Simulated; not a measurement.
# Angle-resolved view of the (211) face of bcc W (12-atom slab), part 2 of 3

Wanted: the bands by layer, the work function or ionisation potential, and valence spectra of the (211) face of bcc W (12-atom slab). Spin–orbit coupling is left out of the bands unless a step names it.

DFT, PBEsol, plane-wave PAW, default files, scalar-relativistic.

So far, work function, upper face (eV): step 2 (relaxing the atoms) 4.41.

### 3. Bands by layer

The main run: bands along the zone's path, each state's share in the top and middle regions, the DOS and the planar potential.

Contents of input.yaml:

```yaml
crystal:
  lattice:
    - [5.2480446539, 0.0, 0.0]
    - [-6.6793295595, 2.3372784635, 0.0]
    - [0.0, 0.0, 30.2117721058]
  atoms:
    - { symbol: W, position: [0.1121500885, 0.1121500885, 0.7286857443] }
    - { symbol: W, position: [0.7578724953, 0.2578724953, 0.6927035806] }
    - { symbol: W, position: [0.408802294, 0.408802294, 0.6495194529] }
    - { symbol: W, position: [0.0781142233, 0.5781142233, 0.6071964909] }
    - { symbol: W, position: [0.75, 0.75, 0.564146152] }
    - { symbol: W, position: [0.416666667, 0.916666667, 0.521382051] }
    - { symbol: W, position: [0.083333333, 0.083333333, 0.478617949] }
    - { symbol: W, position: [0.75, 0.25, 0.435853848] }
    - { symbol: W, position: [0.4218857767, 0.4218857767, 0.3928035091] }
    - { symbol: W, position: [0.091197706, 0.591197706, 0.3504805471] }
    - { symbol: W, position: [0.7421275047, 0.7421275047, 0.3072964194] }
    - { symbol: W, position: [0.3878499115, 0.8878499115, 0.2713142557] }
kpoints:
  mp_grid: { grid: [22, 22, 1] }
scf:
  occupations: { method: fermi_dirac, width: 0.05 }
  n_extra_bands: 12
hamiltonian:
  xc: pbesol
  pseudopotentials: { kind: paw }
output:
  forces: true
  write_potential: true
  volumetric_format: []
  efg: { contact_densities: true }
  dos:
    projected: true
    de: 0.05
    e_range: [-30, 12]
    method: { smearing: { sigma: 0.15, scheme: gaussian } }
  eigenstates:
    kpoints:
      - [0.5, 0.0, 0.0]
      - [0.45, 0.0, 0.0]
      - [0.4, 0.0, 0.0]
      - [0.35, 0.0, 0.0]
      - [0.3, 0.0, 0.0]
      - [0.25, 0.0, 0.0]
      # [... 28 more points ...]
      - [0.25, -0.25, 0.0]
      - [0.375, -0.375, 0.0]
    e_range: [-8.0, 4.0]
    unfold:
      supercell_matrix: [[1, 0, 0], [0, 1, 0], [0, 0, 1]]
      layers:
        axis: 3
        edges: [0.138916, 0.371642, 0.399671, 0.600329, 0.628357, 0.861083]
```

Launch:

```console
$ dft run input.yaml --threads 4 --pin off --max-ram 12288MiB --backend cpu --events-out ev --progress --plain --runs-dir out
```

Numbers of over 12 decimals in the logs are rounded to 6 here.

What it wrote:

```text
[...]
W: output.efg is read without spin–orbit coupling, which moves field gradients at and beside such atoms by some per cent and up to a factor of two; PAW files take it under magnetization.noncollinear and magnetization.spin_orbit
[...]
Crystal: 12 atoms, lattice volume = 370.582 Å³
Basis set: ecut = 420 eV, 7287 PW (Γ), FFT grids on a1+a2, −2a1−a2, a3, exchange–correlation on 40×60×432 points (8 copies of the dense FFT grid, shifted against one another)
Bands: 96, of which v1, the nominal top of the filled ones, is band 84 counted from 1 (83 counted from 0)
Symmetry: 4 space group operations
[...]
k-points: 144 of 484
[...]
SCF iter   1: F=—  HF=-123073.053775 eV  |F-HF|=—  |Δ(HF+E_count)|=         —  Δρ=5.20e-3  dr2=5.22e-1  ethr=1.77e-3  ⟨swp⟩=9.4  Hψ=67405  notcnv=0  defer=14
[...]
SCF iter   8: F=-123073.023803 eV  HF=-123073.023803 eV  |F-HF|=3.41e-8  |Δ(HF+E_count)|=   1.18e-7  Δρ=2.09e-6  dr2=5.82e-8  ethr=5.95e-11  ⟨swp⟩=20.9  Hψ=127444  notcnv=0
SCF 1 converged in 8 iterations: F = -123073.023803 eV  dr2 = 5.82e-8
[...]
NSCF: frozen V_eff on 36 k-points
[...]
SCF converged after 8 iterations
Free energy (F): -123073.023803 eV
[...]
Internal energy: -123072.968150 eV  (E = F + TS)
E sigma→0 (E₀):  -123072.995976 eV
Entropy (-TS):   -0.055653 eV (-4.638 meV/atom)
Fermi energy:    9.402821 eV
[...]
--- Forces (eV/Å), atoms counted from 1 ---
  atom   1  W     -0.00798616     0.01304135    -0.00712034
  atom   2  W      0.00609168    -0.00994768     0.00430990
  atom   3  W      0.00660720    -0.01078951    -0.01490370
  atom   4  W     -0.00471114     0.00769326     0.01470577
  atom   5  W      0.02718151    -0.04438723    -0.43421731
  atom   6  W     -0.07587274     0.12389966    -0.04474923
  atom   7  W      0.07587274    -0.12389966     0.04474923
  atom   8  W     -0.02718151     0.04438723     0.43421731
  atom   9  W      0.00471114    -0.00769326    -0.01470577
  atom  10  W     -0.00660720     0.01078951     0.01490370
  atom  11  W     -0.00609168     0.00994768    -0.00430990
  atom  12  W      0.00798616    -0.01304135     0.00712034
  max |Σ_I F_I| component: 2.17e-17 eV/Å
--- PAW observables at the nuclei: V_zz in 10²¹ V/m², potentials from the cell's mean, atoms counted from 1 ---
  atom   1  W  V_zz =   +35.060091   η = 0.1577   by run symmetry: allowed
            electrostatic potential = -14805.413324 V   contact ρ = 8811033.266808 e/Å³
  atom   2  W  V_zz =   +14.395510   η = 0.5354   by run symmetry: allowed
            electrostatic potential = -14805.393959 V   contact ρ = 8810992.129658 e/Å³
  atom   3  W  V_zz =    -8.080587   η = 0.4840   by run symmetry: allowed
            electrostatic potential = -14805.336639 V   contact ρ = 8810990.969267 e/Å³
  atom   4  W  V_zz =    +4.372361   η = 0.2917   by run symmetry: allowed
            electrostatic potential = -14805.357148 V   contact ρ = 8810974.912412 e/Å³
  atom   5  W  V_zz =    +1.565937   η = 0.1846   by run symmetry: allowed
            electrostatic potential = -14805.317041 V   contact ρ = 8810976.060085 e/Å³
  atom   6  W  V_zz =    +1.352251   η = 0.4364   by run symmetry: allowed
            electrostatic potential = -14805.293292 V   contact ρ = 8810976.648050 e/Å³
  atom   7  W  V_zz =    +1.352251   η = 0.4364   by run symmetry: allowed
            electrostatic potential = -14805.293292 V   contact ρ = 8810976.648050 e/Å³
  atom   8  W  V_zz =    +1.565937   η = 0.1846   by run symmetry: allowed
            electrostatic potential = -14805.317041 V   contact ρ = 8810976.060085 e/Å³
  atom   9  W  V_zz =    +4.372361   η = 0.2917   by run symmetry: allowed
            electrostatic potential = -14805.357148 V   contact ρ = 8810974.912412 e/Å³
  atom  10  W  V_zz =    -8.080587   η = 0.4840   by run symmetry: allowed
            electrostatic potential = -14805.336639 V   contact ρ = 8810990.969267 e/Å³
  atom  11  W  V_zz =   +14.395510   η = 0.5354   by run symmetry: allowed
            electrostatic potential = -14805.393959 V   contact ρ = 8810992.129658 e/Å³
  atom  12  W  V_zz =   +35.060091   η = 0.1577   by run symmetry: allowed
            electrostatic potential = -14805.413324 V   contact ρ = 8811033.266808 e/Å³
--- Band table (eV; the first three rows and the last of 144) ---
  k-point 0: bands = [... 80 lower, 8.2917, 8.4316, 8.5132, 8.6048, 9.0676, 9.2959, 9.7612, 10.5152, ... 8 higher]
  k-point 1: bands = [... 80 lower, 8.2941, 8.4346, 8.5153, 8.6346, 9.0742, 9.1402, 9.7540, 10.1553, ... 8 higher]
  k-point 2: bands = [... 80 lower, 8.2989, 8.4216, 8.5110, 8.7959, 8.8090, 9.1286, 9.6717, 9.7836, ... 8 higher]
  k-point 143: bands = [... 80 lower, 8.7164, 8.7164, 9.5939, 9.5939, 10.7230, 10.7230, 10.7547, 10.7547, ... 8 higher]
```

It took 2.4 min on 4 threads of Arm Neoverse V1, shared host; peak memory 3.2 GiB.

This step gave:

```
free energy                                    : -123073.0238 eV
energy at zero smearing                        : -123072.9960 eV
smearing term TS                               : 0.05565 eV
Fermi energy                                   : 9.403 eV
zero of energy                                 : Fermi level
share of occupied states in no projected shell : 0.0218 of the occupied states in the window
DOS at the Fermi level                         : 6.812 states/eV/cell
```

A(k,E), total over k along the path and E. Zero: Fermi level.

Ten even steps from '0' (0.2 eV⁻¹) to '9' (10.0 eV⁻¹), each cell a mean:
```
235445655454556555345435545455
334335532454534554335534642332
233334422454432553245444532222
123434333343212442222344433332
112453444333332333212354343422
223465456554433443333446556532
235456777665444664234455678754
345668987986556986354467987876
346689988896568997645568988778
556688767766578767655567767569
578898676778668778877788666777
985765555666875577777897655666
543543222454542244533564322112
545523333456630345433653433210
667653343357621355566655333321
576455333334433434588445433332
564344322223323422476432332332
433232222212345311332321122345
111111111111155111200111111246
000001111110022111000001011124
000000100010012111000000100012
000000000100001110000000000010
```
Columns: k along the path (Å⁻¹) from 0 to 6.97 (not evenly spaced); rows upwards: E (eV) from -7.7 to 1.29.

A(k,E), top over k along the path and E. Zero: Fermi level.

Ten even steps from '0' (0.04 eV⁻¹) to '9' (2.34 eV⁻¹), each cell a mean:
```
245456666565657666356546656675
445445653565635665346645652442
454435633555542663367644643333
135545533555323553433465543552
223785665545333535223476565533
224698679875544564334459789543
335677799896566795245567889866
455678888986578997454568988877
456788878886568888755678878778
877788777767578767766677776668
679998776779778789888888776787
986775554676975587877897654555
644654222465531355544566422111
545534433456631455444654443210
667643444446522445566655444431
576455433324445433588544433455
553343333223333312465432233343
332222222112245211322221122345
101111111111144111100001111135
000001111110022111000000011123
000000100010012110000000100011
000000111100001110000000010110
```
Columns: k along the path (Å⁻¹) from 0 to 6.97 (not evenly spaced); rows upwards: E (eV) from -7.7 to 1.29.

A(k,E), middle over k along the path and E. Zero: Fermi level.

Ten even steps from '0' (0.09 eV⁻¹) to '9' (4.32 eV⁻¹), each cell a mean:
```
134334534444455444235324434245
223334421354424444224324531121
111323212343222442223334321112
111233222231212322111233222221
111232232221321122112232232221
122233233322422222233432233431
124334566544322532234444566742
235657986976445874244367886974
345689987895468997444558987668
345698657665477768644457766458
567798566667657667765677666666
975755566666875566776886666666
533422222344542244433563322222
534522223346630245522562332100
767653233367620255555655333210
466455322334421344578435422320
564345322223212422586333322231
443232222212345311333331122345
211211111112256111211111111247
000001011110022111000001011123
000000100010022011000000100013
000000000000001110000000100010
```
Columns: k along the path (Å⁻¹) from 0 to 6.97 (not evenly spaced); rows upwards: E (eV) from -7.7 to 1.29.

Peaks of A(k,E) at the labelled points: for each region the eleven nearest the zero at most, each over 6 % of that point's highest, and the highest may be left out; weight and spread sum the levels within three half widths or 0.3 eV, so near peaks share levels. Peaks of the spectral function, the first 40 of 141 rows:

| point | weight on | E (eV) | A (1/eV) | weight near the peak | rms spread of levels (eV) |
| --- | --- | --- | --- | --- | --- |
| (½,0) | total | -4.7 | 7.576 | 8 | 0.288 |
| (½,0) | total | -4.2 | 6.968 | 7 | 0.347 |
| (½,0) | total | -3.48 | 11.52 | 9 | 0.194 |
| (½,0) | total | -2.66 | 6.764 | 5 | 0.206 |
| (½,0) | total | -1.94 | 3.757 | 4 | 0.295 |
| (½,0) | total | -1.66 | 4.01 | 3 | 0.176 |
| (½,0) | total | -0.88 | 2.501 | 2 | 0.25 |
| (½,0) | total | -0.38 | 2.408 | 2 | 0.25 |
| (½,0) | total | 0.66 | 3.815 | 3 | 0.163 |
| (½,0) | top | -5.4 | 1.466 | 1.743 | 0.349 |
| (½,0) | top | -4.8 | 1.692 | 1.844 | 0.375 |
| (½,0) | top | -4.2 | 1.61 | 1.569 | 0.379 |
| (½,0) | top | -3.5 | 2.563 | 1.923 | 0.208 |
| (½,0) | top | -2.64 | 2.483 | 1.726 | 0.161 |
| (½,0) | top | -1.64 | 1.262 | 0.912 | 0.165 |
| (½,0) | top | -0.88 | 0.688 | 0.508 | 0.25 |
| (½,0) | top | -0.38 | 0.623 | 0.508 | 0.25 |
| (½,0) | top | 0.62 | 1.253 | 1.069 | 0.165 |
| (½,0) | middle | -4.64 | 3.734 | 3.62 | 0.266 |
| (½,0) | middle | -4.22 | 2.874 | 3.082 | 0.289 |
| (½,0) | middle | -3.42 | 4.955 | 3.909 | 0.175 |
| (½,0) | middle | -2.3 | 1.521 | 1.317 | 0.281 |
| (½,0) | middle | -1.96 | 1.428 | 1.479 | 0.293 |
| (½,0) | middle | -0.86 | 0.882 | 0.824 | 0.248 |
| (½,0) | middle | -0.38 | 1.002 | 0.824 | 0.248 |
| (½,0) | middle | 0.74 | 1.064 | 0.646 | 0.127 |
| Γ | total | -5.76 | 3.274 | 3 | 0.218 |
| Γ | total | -4.86 | 4.052 | 5 | 0.287 |
| Γ | total | -4.34 | 4.666 | 4 | 0.225 |
| Γ | total | -3.06 | 7.355 | 8 | 0.311 |
| Γ | total | -2.34 | 8.838 | 9 | 0.253 |
| Γ | total | -2.04 | 8.699 | 11 | 0.358 |
| Γ | total | -1.38 | 8.59 | 11 | 0.368 |
| Γ | total | -0.32 | 3.767 | 4 | 0.323 |
| Γ | total | 0.34 | 2.837 | 2 | 0.233 |
| Γ | total | 1.24 | 7.02 | 6 | 0.193 |
| Γ | top | -6.8 | 0.494 | 0.249 | 0 |
| Γ | top | -5.58 | 0.853 | 0.929 | 0.353 |
| Γ | top | -4.88 | 1.122 | 1.333 | 0.286 |
| Γ | top | -4.34 | 1.178 | 1.072 | 0.233 |

The DOS has structure finer than the step of the table below, so its rows give means over 0.5 eV, whole bins alone (the curve runs from -11.2 to 1.07 eV). Peaks (eV: height): total -4.83: 12.7, -3.12: 20.7, -2.02: 16.8; W 5d -4.83: 10.4, -3.12: 19.6, -2.02: 14.8; W 6s -6.03: 2.52, -1.93: 1.37; W 6p* -3.12: 0.454, -1.93: 0.732, -0.72: 0.678, 0.38: 0.687.

* holds the states left over by the projection beside any projected weight of its own. Table of DOS by E, zero at the Fermi level; means over each step; values in states/eV/cell:

```csv
E (eV),total,W 5d,W 6s,W 6p*
-10.0,8.7e-5,0,8.6e-5,0
-9.5,0.117,2.1e-4,0.116,8.6e-4
-9.0,0.407,0.00284,0.399,0.00559
-8.5,0.706,0.0136,0.678,0.0147
-8.0,0.902,0.0398,0.838,0.0244
-7.5,1.28,0.105,1.14,0.0393
-7.0,1.57,0.232,1.29,0.0516
-6.5,2.70,0.806,1.82,0.0782
-6.0,6.10,3.56,2.43,0.114
-5.5,8.41,5.97,2.29,0.147
-5.0,11.0,8.74,2.02,0.197
-4.5,10.4,8.84,1.33,0.203
-4.0,6.45,5.68,0.629,0.147
-3.5,13.5,12.9,0.388,0.269
-3.0,17.9,17.0,0.598,0.398
-2.5,14.2,13.0,0.782,0.441
-2.0,16.3,14.4,1.29,0.694
-1.5,13.2,11.5,1.04,0.633
-1.0,9.02,7.58,0.831,0.603
-0.5,6.49,5.19,0.726,0.569
0.0,6.93,5.68,0.647,0.599
0.5,8.91,7.72,0.587,0.595
```

This run's widths, added to any smearing of the DOS itself: Gaussian 0.6 eV, Lorentzian 0.2 eV plus 0.08 an eV of depth. The intensity by binding energy, zero at the Fermi level; values in % of the maximum within 13 eV:

| binding energy (eV) | 21.2 eV | 40.8 eV | 150 eV | 1486.7 eV | 9251.7 eV |
| --- | --- | --- | --- | --- | --- |
| -1 | 3.14 | 3.25 | 3.33 | 2.93 | 2.95 |
| 0 | 28.9 | 32.6 | 32.4 | 25.2 | 24.7 |
| 1 | 74.4 | 84.5 | 81.6 | 64.3 | 62.1 |
| 2 | 99.2 | 97.7 | 99.3 | 95.9 | 96.6 |
| 3 | 99.6 | 89.1 | 94.6 | 99.9 | 99.9 |
| 4 | 54.4 | 44.8 | 52.3 | 56.9 | 59.3 |
| 5 | 47.3 | 36.7 | 46.9 | 52.1 | 58.8 |
| 6 | 21.3 | 15.3 | 23.2 | 25.7 | 33.8 |
| 7 | 5.86 | 4.46 | 8.65 | 7.81 | 13.1 |
| 8 | 2.34 | 1.88 | 4.20 | 3.38 | 6.67 |
| 9 | 1.26 | 1.03 | 2.09 | 1.76 | 3.44 |
| 10 | 0.808 | 0.673 | 1.04 | 0.978 | 1.50 |
| 11 | 0.578 | 0.486 | 0.668 | 0.656 | 0.877 |

Maxima picked by a test of local sharpness, so broad peaks and shoulders can be missing; peaks within 0.45 eV of a curve's cut are left out. Valence peaks, by row:

| photon energy (eV) | binding energy (eV) | height (% of the maximum within 13 eV) | main shell | its share (%) |
| --- | --- | --- | --- | --- |
| 21.2 | 2.95 | 100 | W 5d | 99.84 |
| 21.2 | 2 | 99.29 | W 5d | 99.75 |
| 40.8 | 1.7 | 100 | W 5d | 99.83 |
| 150 | 4.55 | 51.16 | W 5d | 87.91 |
| 150 | 1.8 | 100 | W 5d | 94.91 |
| 1487 | 4.6 | 56.16 | W 5d | 96.66 |
| 1487 | 3 | 100 | W 5d | 98.91 |
| 1487 | 2.15 | 96.47 | W 5d | 98.39 |
| 9252 | 4.7 | 61.51 | W 5d | 86.74 |
| 9252 | 3 | 100 | W 5d | 95.86 |
| 9252 | 2.15 | 97.2 | W 5d | 93.52 |

(Part 2 of 3 ends here.)

[Logs are printed without paths, hosts, clocks, repeated set-up lines and the standing remarks that a program may print on its own settings, such as how far it seeks lower states.]

[Hosts, paths, dates, database ids (printed as entryN), source tags and the programs' standing remarks are cut or masked in the printed files.]

[Maps of the electrostatic potential energy from the program leave out the sawtooth potential of an applied field or a dipole correction, so their vacuum need not be flat; work functions include it.]
